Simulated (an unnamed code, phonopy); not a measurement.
# CuI (Marshite): free energy at 300 K against volume, fitted and tested on a withheld row

The database entry behind the starting cell differs from later determinations by our own check (about 0.15 % long (mineral sample)), so it need not match the best structure at ambient conditions.

System: CuI (Marshite), 1 Cu and 1 I in the cell, space group F-43m. From the study “CuI (Marshite, F-43m): phonons against volume”.

Method: DFT PBE, scalar-relativistic, plane waves, PAW (unnamed code). Settings shared by all rows: cutoff 420 eV. The log warns that the k-mesh is coarse for the response calculation and asks for a check on a denser one.

Computed values, one withheld:

```csv
volume (Å³/atom),free energy at 300 K (meV/atom)
27.237,8.15
27.659,?
28.08,1.21
28.501,0.01
28.922,0.10
29.484,2.07
```

**Question.** Choose a law, fit it, and give the withheld free energy at 300 K (volume = 27.659 Å³/atom).

**Law.** Energy against volume follows the Birch–Murnaghan form, which is a polynomial in the Eulerian strain: second order (which fixes B′ at 4), a parabola in t = (V/28.501)^(−2/3) − 1. In symbols, E = c0 + c1 t + c2 t², with free energy at 300 K in meV/atom.

**Fit.** Least squares on 5 rows gives c0 = -0.0038715, c1 = 57.701 and c2 = 6760.92.

| volume (Å³/atom) | t | computed | fit | computed − fit |
| --- | --- | --- | --- | --- |
| 27.237 | 0.030704 | 8.15 | 8.141 | 0.009 |
| 28.08 | 0.0099704 | 1.21 | 1.244 | -0.034 |
| 28.501 | 0 | 0.01 | -0.004 | 0.014 |
| 28.922 | -0.009728 | 0.10 | 0.075 | 0.025 |
| 29.484 | -0.022352 | 2.07 | 2.084 | -0.014 |

The slope vanishes at t = -0.004267, so the minimum lies at V = 28.501 × (1 + t)^(−3/2) = 28.68 Å³/atom. There B = V d²E/dV² = (4/9)(1 + t)² (d²E/dt²) / V = 33.3 GPa.

**Prediction.** At volume = 27.659 Å³/atom, t = 0.020193, so the law predicts 3.918 meV/atom. The computed value is 3.88 meV/atom, 0.038 below the prediction. The row lies between fitted rows, so this is an interpolation. The miss is 1.8 times the rms residual of the fit, 0.021.

Measured cost of this study's runs, whether or not they are used above (unnamed code, CuI, 2 atoms, cutoff 420 eV), all on 4 threads of Arm Neoverse V1, shared host:

| run | level | k-mesh | q-mesh | runs | wall time |
| --- | --- | --- | --- | --- | --- |
| SCF | PBE, spin-polarised | 6×6×6 | – | 1 | 3.1 s |
| cell relaxation | PBE | 8×8×8 | – | 2 | 4.3 to 4.8 s each |
| DFPT phonons | PBE | 8×8×8 | 4×4×4 | 6 | 3.2 to 3.4 min each |
| SCF | PBE | 8×8×8 | – | 5 | 1.1 to 1.2 s each |

[Logs are printed without paths, hosts, clocks, repeated set-up lines and the standing remarks that a program may print on its own settings, such as how far it seeks lower states.]

[Hosts, paths, dates, database ids (printed as entryN), source tags and the programs' standing remarks are cut or masked in the printed files.]

[A step with changed settings may run another functional than the one named; its input shows which.]
